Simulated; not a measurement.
## Cost against accuracy in the optics of ZnBr2 (model structure)

Aim: to see which settings the spectrum of ZnBr2 (model structure) depends on, and what each costs. The structure is a model built here, which may or may not match a known phase.

Main program and level: unnamed code; DFT, PBE, plane-wave PAW, default files, scalar-relativistic, independent-particle optical response without local fields.

### Step 1. Set-up

The cell holds 3 atoms: 2 Br and 1 Zn. Cell: a = 3.718 Å, b = 3.718 Å, c = 29.575 Å, α = 90.0°, β = 90.0°, γ = 60.0°. All Mn replaced by Zn in a single layer of MnBr2. Vacuum lies along c. The height across the vacuum is the one that the program set for its solve, not the one typed.

### Step 2. Relaxation

Spectra hang on bond lengths, so the cell is first brought to its minimum.

This step: DFT, PBE, plane-wave PAW, default files, scalar-relativistic, relaxation.

The input, input.yaml:

```yaml
crystal:
  lattice:
    - [3.71808924, 0.0, 0.0]
    - [1.85904461, 3.21995973, 0.0]
    - [0.0, 0.0, 19.00877751]
  atoms:
    - { symbol: Br, position: [0.66666667, 0.66666667, 0.42405312] }
    - { symbol: Br, position: [0.33333333, 0.33333333, 0.57594688] }
    - { symbol: Zn, position: [0.0, 0.0, 0.5] }
  periodic: [true, true, false]
kpoints:
  mp_grid: { grid: [8, 8, 1] }
scf:
  occupations: { method: fermi_dirac, width: 0.05 }
hamiltonian:
  xc: pbe
  pseudopotentials: { kind: paw }
output:
  forces: true
  stress: true
relax:
  f_tol: 0.02
  max_steps: 50
  cell: {}
```

Started as:

```
dft run input.yaml --threads 4 --pin off --max-ram 8192MiB --backend cpu --events-out ev --progress --plain --runs-dir out
```

Numbers of over 12 decimals in the logs are rounded to 6 here.

Log:

```text
[...]
F+E_penalty+E_count = -8887.84877965 eV   max|allowed force component| = 1.030e-3 eV/Å   (the final SCF, on the basis selected at the relaxed cell)
  cell:  # Å, volume = 369.4334 Å³
    - [3.797896, 5.897427952228229e-9, 0]
    - [1.898948, 3.289075, 0]
    - [0, 0, 29.574629]
  atoms:
    - { symbol: Br, position: [0.666667, 0.666667, 0.271207] }
    - { symbol: Br, position: [0.333333, 0.333333, 0.371532] }
    - { symbol: Zn, position: [0, 0, 0.321370] }
[key lines of the parts left out:]
SCF converged after 7 iterations
Free energy (F): -8887.848780 eV
Fermi energy:    -5.312635 eV
P = ½ c Tr σ = 0.0005 N/m
```

Elapsed: 6.7 s, on 4 threads of Intel Xeon Platinum 8488C (Sapphire Rapids), shared host; peak memory 0.69 GiB.

With the open boundary the program solves in a cell lengthened to 29.6 Å along the normal; volumes below are of that cell.

Relaxation path:

```csv
step,energy less that of the first step (eV),largest force component (eV/Å),volume (Å³)
1,0.0000,0.5006,354.07
2,-0.0353,0.2265,358.94
3,-0.0497,0.0308,364.71
4,-0.0513,0.0101,368.57
5,-0.0513,0.0006,369.43
6*,-0.0521,0.0010,369.43
```

Relaxation steps marked * repeat the geometry before them on a plane-wave basis chosen anew for their cell, so energy and pressure can jump there.

The run keeps the 12 symmetry operations that it works with, so distortions that break them were not tested.

```csv
cell as run,before,after,change
a (Å),3.718,3.798,+2.1 %
b (Å),3.718,3.798,+2.1 %
```

The atoms that moved most (Å, along periodic axes as changes of fractional coordinates times the final cell, across vacuum about the mean position):

```
atom     dx     dy      dz  length
 Br2  0.000  0.000   0.040   0.040
 Br1  0.000  0.000  -0.040   0.040
```

Final coordinates:

```
Br Zn
1.0
     3.79790    0.00000    0.00000
     1.89895    3.28907    0.00000
     0.00000    0.00000   29.57463
Br Zn
2 1
Cartesian
  3.7979 2.1927 8.0209
  1.8989 1.0964 10.9879
  0.0000 0.0000 9.5044
```

The relaxation ends with a largest force component of 0.0010 eV/Å.

### Step 3. Spectrum

With the density converged, the vertical transitions are summed over the zone.

This step: DFT, PBE, plane-wave PAW, default files, scalar-relativistic, independent-particle optical response without local fields.

The input, input.yaml:

```yaml
crystal:
  lattice:
    - [3.7978961322, 5.9e-09, 0.0]
    - [1.898948061, 3.2890745344, 0.0]
    - [0.0, 0.0, 17.97]
  atoms:
    - { symbol: Br, position: [0.6666666667, 0.6666666667, 0.4174439554] }
    - { symbol: Br, position: [0.3333333333, 0.3333333333, 0.5825560446] }
    - { symbol: Zn, position: [0.0, 0.0, 0.5] }
kpoints:
  mp_grid: { grid: [8, 8, 1] }
scf:
  occupations: { method: fixed }
hamiltonian:
  xc: pbe
  pseudopotentials: { kind: paw }
output:
  optics:
    e_range: [0, 12]
    de: 0.05
    sigma: 0.1
    nscf_kmesh: { grid: [15, 15, 1] }
    bands: { spectra_wanted_up_to: 12 }
```

Log:

```text
[...]
Crystal: 3 atoms, lattice volume = 224.473 Å³
Basis set: ecut = 420 eV, 4405 PW (Γ)
Bands: 17, of which v1, the nominal top of the filled ones, is band 13 counted from 1 (12 counted from 0)
[...]
k-points: 10 of 64
[...]
SCF 1 converged in 9 iterations: F = -8887.848940 eV  dr2 = 3.33e-13
[...]
SCF converged after 9 iterations
Free energy (F): -8887.848940 eV
[...]
Fermi energy:    -3.497680 eV
[...]
(head of the table of spectra)
# eps_inf(xx yy zz) = 2.372728 2.372728 2.177993
# eps_inf_bands = all
# eps_inf_summed_bands(xx yy zz) = 2.336215 2.336215 2.142283
# eps_inf_completed(xx yy zz) = 2.372728 2.372728 2.177993
# k_sum = mesh_cells
# eps2_relative_error = 0.0009
# eps_inf_relative_error = 0.0042
# f_sum_n_eff(xx yy zz) = 14.584411 14.584411 14.631522 of n_electrons = 26.000000
# f_sum_n_eff_momentum_only(xx yy zz) = 13.888221 13.888221 13.999497
# n_bands = 41
# n_bands_set_by = photon_energy
# valid_up_to_ev = 17.399735
# evaluated_top_ev = 34.550000
# all_electron_strengths = true
# band_completion = completed
# lanczos_steps = 10
# wanted_up_to_ev = 12.000000
# change_inside_cells = 0.0011 (estimated)
```

It took 12 s on 4 threads; peak memory 1.1 GiB.

Read-outs, printed or worked out from the files:

- static polarisability along x: 1.963 Å
- onset (0.5 % absorbance, or the direct gap if higher): 3.678 eV
- strongest absorbance peak: 6.601 eV
- peak absorbance: 21.02 %
- least direct gap on the mesh: 3.545 eV
- bands summed: 41
- spectra valid up to: 17.40 eV
- program's estimate of the k-sum error in Im epsilon: 0.09 %
- electrons in the f-sum: 14.58

The absorbance of the free sheet, E ∥ x or y has structure finer than the step of the table below, so its rows give means over 0.5 eV, whole bins alone (the curve runs from 0 to 12 eV). Peaks (eV: height): 5.20: 17.2, 6.60: 21.0, 8.20: 15.7, 9.15: 15.6, 10.05: 15.1.

The absorbance of the free sheet, E ∥ x or y by photon energy; means over each step:

```csv
photon energy (eV),"absorbance of the free sheet, E ∥ x or y (%)"
3.0,0
3.5,0.188
4.0,2.80
4.5,3.74
5.0,10.4
5.5,9.17
6.0,8.30
6.5,17.0
7.0,11.4
7.5,7.83
8.0,12.8
8.5,10.6
9.0,13.2
9.5,11.4
10.0,12.1
10.5,10.3
11.0,7.66
11.5,7.26
```

### Step 4. Settings drawn wide

A setting or two is moved away from the usual value to see whether the spectrum cares.

Changes to input.yaml since step 3:

```diff
@@ -9,2 +9,3 @@
     - { symbol: Zn, position: [0.0, 0.0, 0.5] }
+  symmetry: { detect: false }
 kpoints:
@@ -12,3 +13,3 @@
 scf:
-  occupations: { method: fixed }
+  occupations: { method: tetrahedron }
 hamiltonian:
```

Log:

```text
[...]
Crystal: 3 atoms, lattice volume = 224.473 Å³
Basis set: ecut = 420 eV, 4405 PW (Γ)
Bands: 17, of which v1, the nominal top of the filled ones, is band 13 counted from 1 (12 counted from 0)
[...]
k-points: 34 of 64 (time reversal used)
[...]
SCF 1 converged in 10 iterations: F = -8887.848940 eV  dr2 = 7.28e-12
[...]
SCF converged after 10 iterations
[...]
Free energy (F): -8887.848940 eV
[...]
Fermi energy:    -3.497681 eV
[...]
(head of the table of spectra)
# eps_inf(xx yy zz) = 2.372731 2.372729 2.177993
# eps_inf_bands = all
# eps_inf_summed_bands(xx yy zz) = 2.336216 2.336215 2.142284
# eps_inf_completed(xx yy zz) = 2.372731 2.372729 2.177993
# k_sum = mesh_cells
# eps2_relative_error = 0.0009
# eps_inf_relative_error = 0.0042
# f_sum_n_eff(xx yy zz) = 14.584394 14.584417 14.631535 of n_electrons = 26.000000
# f_sum_n_eff_momentum_only(xx yy zz) = 13.888225 13.888242 13.999511
# n_bands = 41
# n_bands_set_by = photon_energy
# valid_up_to_ev = 17.399702
# evaluated_top_ev = 34.550000
# all_electron_strengths = true
# band_completion = completed
# lanczos_steps = 10
# wanted_up_to_ev = 12.000000
# change_inside_cells = 0.0012 (estimated)
```

It took 51 s on 4 threads; peak memory 1.8 GiB.

The absorbance of the free sheet has structure finer than the step of the table below, so its rows give means over 0.5 eV, whole bins alone (the curve runs from 0 to 12 eV). Peaks (eV: height): base run 5.20: 17.2, 6.60: 21.0, 8.20: 15.7, 9.15: 15.6, 10.05: 15.1; settings drawn wide 5.20: 17.2, 6.60: 21.0, 8.20: 15.7, 9.15: 15.6, 10.05: 15.1.

The runs together. The absorbance of the free sheet by photon energy; means over each step:

| photon energy (eV) | base run (%) | settings drawn wide (%) |
| --- | --- | --- |
| 3.0 | 0 | 0 |
| 3.5 | 0.188 | 0.188 |
| 4.0 | 2.80 | 2.80 |
| 4.5 | 3.74 | 3.74 |
| 5.0 | 10.4 | 10.4 |
| 5.5 | 9.17 | 9.17 |
| 6.0 | 8.30 | 8.30 |
| 6.5 | 17.0 | 17.0 |
| 7.0 | 11.4 | 11.4 |
| 7.5 | 7.83 | 7.83 |
| 8.0 | 12.8 | 12.8 |
| 8.5 | 10.6 | 10.6 |
| 9.0 | 13.2 | 13.2 |
| 9.5 | 11.4 | 11.4 |
| 10.0 | 12.1 | 12.1 |
| 10.5 | 10.3 | 10.3 |
| 11.0 | 7.66 | 7.66 |
| 11.5 | 7.26 | 7.26 |

The static polarisability stays at 1.96 Å, the least direct gap stays at 3.54 eV, the onset stays at 3.68 eV and the strongest peak stays at 6.60 eV, at 4.2 times the base run's time.

### Step 5. Functional r2SCAN

The geometry of step 3 again, with the functional and the cutoff changed.

One rung up from the GGA: a meta-GGA.

This step: DFT, r2SCAN, plane-wave PAW, default files, scalar-relativistic, independent-particle optical response without local fields.

Changes to input.yaml since step 4:

```diff
@@ -9,3 +9,2 @@
     - { symbol: Zn, position: [0.0, 0.0, 0.5] }
-  symmetry: { detect: false }
 kpoints:
@@ -13,5 +12,5 @@
 scf:
-  occupations: { method: tetrahedron }
+  occupations: { method: fixed }
 hamiltonian:
-  xc: pbe
+  xc: r2scan
   pseudopotentials: { kind: paw }
```

Total energies of two functionals don't compare. The cutoff isn't typed and follows the default for these files.

Log:

```text
[...]
Crystal: 3 atoms, lattice volume = 224.473 Å³
Basis set: ecut = 500 eV, 5645 PW (Γ), exchange–correlation on 120×120×540 points (64 copies of the dense FFT grid, shifted against one another)
Bands: 17, of which v1, the nominal top of the filled ones, is band 13 counted from 1 (12 counted from 0)
[...]
k-points: 10 of 64
[...]
SCF 1 converged in 9 iterations: F = -8914.275636 eV  dr2 = 3.28e-12
[...]
SCF converged after 9 iterations
Free energy (F): -8914.275636 eV
[...]
Fermi energy:    -3.888634 eV
[...]
(head of the table of spectra)
# eps_inf(xx yy zz) = 2.177929 2.177929 2.024486
# eps_inf_bands = all
# eps_inf_summed_bands(xx yy zz) = 2.141225 2.141225 1.988848
# eps_inf_completed(xx yy zz) = 2.177929 2.177929 2.024486
# k_sum = mesh_cells
# eps2_relative_error = 0.0010
# eps_inf_relative_error = 0.0044
# f_sum_n_eff(xx yy zz) = 15.154588 15.154588 15.248060 of n_electrons = 26.000000
# f_sum_n_eff_momentum_only(xx yy zz) = 13.142627 13.142627 13.273413
# n_bands = 40
# n_bands_set_by = photon_energy
# valid_up_to_ev = 17.895395
# evaluated_top_ev = 35.700000
# all_electron_strengths = true
# band_completion = completed
# lanczos_steps = 10
# wanted_up_to_ev = 12.000000
# change_inside_cells = 0.0010 (estimated)
```

It took 25 s on 4 threads; peak memory 1.5 GiB.

Read-outs, printed or worked out from the files:

* static polarisability along x: 1.684 Å
* onset (0.5 % absorbance, or the direct gap if higher): 4.359 eV
* strongest absorbance peak: 7.299 eV
* peak absorbance: 23.12 %
* least direct gap on the mesh: 4.234 eV
* bands summed: 40
* spectra valid up to: 17.90 eV
* program's estimate of the k-sum error in Im epsilon: 0.1 %
* electrons in the f-sum: 15.15

The absorbance of the free sheet has structure finer than the step of the table below, so its rows give means over 0.5 eV, whole bins alone (the curve runs from 0 to 12 eV). Peaks (eV: height): base run 5.20: 17.2, 6.60: 21.0, 8.20: 15.7, 9.15: 15.6, 10.05: 15.1; functional r2SCAN 5.80: 17.3, 7.30: 23.1, 8.95: 16.1, 9.85: 16.4, 10.75: 14.9.

The runs together. The absorbance of the free sheet by photon energy; means over each step:

```
photon energy (eV)  base run (%)  functional r2SCAN (%)
               3.0             0                      0
               3.5         0.188                      0
               4.0          2.80                 0.0151
               4.5          3.74                   1.85
               5.0          10.4                   3.61
               5.5          9.17                   8.67
               6.0          8.30                   10.2
               6.5          17.0                   7.71
               7.0          11.4                   12.4
               7.5          7.83                   16.2
               8.0          12.8                   7.67
               8.5          10.6                   10.1
               9.0          13.2                   13.2
               9.5          11.4                   11.7
              10.0          12.1                   14.2
              10.5          10.3                   11.8
              11.0          7.66                   11.5
              11.5          7.26                   8.77
```

The static polarisability goes from 1.96 to 1.68 Å, the least direct gap goes from 3.54 to 4.23 eV, the onset goes from 3.68 to 4.36 eV and the strongest peak goes from 6.60 to 7.30 eV, at 2.0 times the base run's time.

### Step 6. Runs side by side

Times are for 4 threads of Intel Xeon Platinum 8488C (Sapphire Rapids), shared host. Results by setting:

```
no.                  run  static polarisability along x (Å)  least direct gap on the mesh (eV)  onset (0.5 % absorbance, or the direct gap if higher) (eV)  strongest absorbance peak (eV)  time  memory (GiB)
  1             spectrum                              1.963                              3.545                                                       3.678                           6.601  12 s           1.1
  2  settings drawn wide                              1.963                              3.545                                                       3.678                           6.601  51 s           1.8
  3    functional r2SCAN                              1.684                              4.234                                                       4.359                           7.299  25 s           1.5
```

### Step 7. Results

| Property | Result |
| --- | --- |
| static polarisability along x | 1.96 Å |
| onset (0.5 % absorbance, or the direct gap if higher) | 3.68 eV |
| strongest absorbance peak | 6.60 eV |
| peak absorbance | 21.0 % |

**Reading.** The static polarisability moves most in “functional r2SCAN” (-14 %). It changes by under 1 % in “settings drawn wide”. In the base run the highest peak of the absorbance is 21.0 % of normally incident light, at 6.60 eV (E ∥ x, up to 12 eV). Across the runs of step 6 the static polarisability along x runs from 1.68 Å (functional r2SCAN) to 1.96 Å (settings drawn wide), while the wall time spans a factor of 4.2. Excitons and phonon-assisted transitions are missing, and so are local fields; PBE gaps are as a rule too small, which pulls the onset down and the polarisability up. In the base run ε includes the program's bounded estimate of what the bands above those summed add. In the base run the cell is 18.0 Å high, and the in-plane polarisability is (ε − 1) times that height over 4π; a run in another cell uses its own height.

[Logs are printed without paths, hosts, clocks, repeated set-up lines and the standing remarks that a program may print on its own settings, such as how far it seeks lower states.]

[Hosts, paths, dates, database ids (printed as entryN), source tags and the programs' standing remarks are cut or masked in the printed files.]
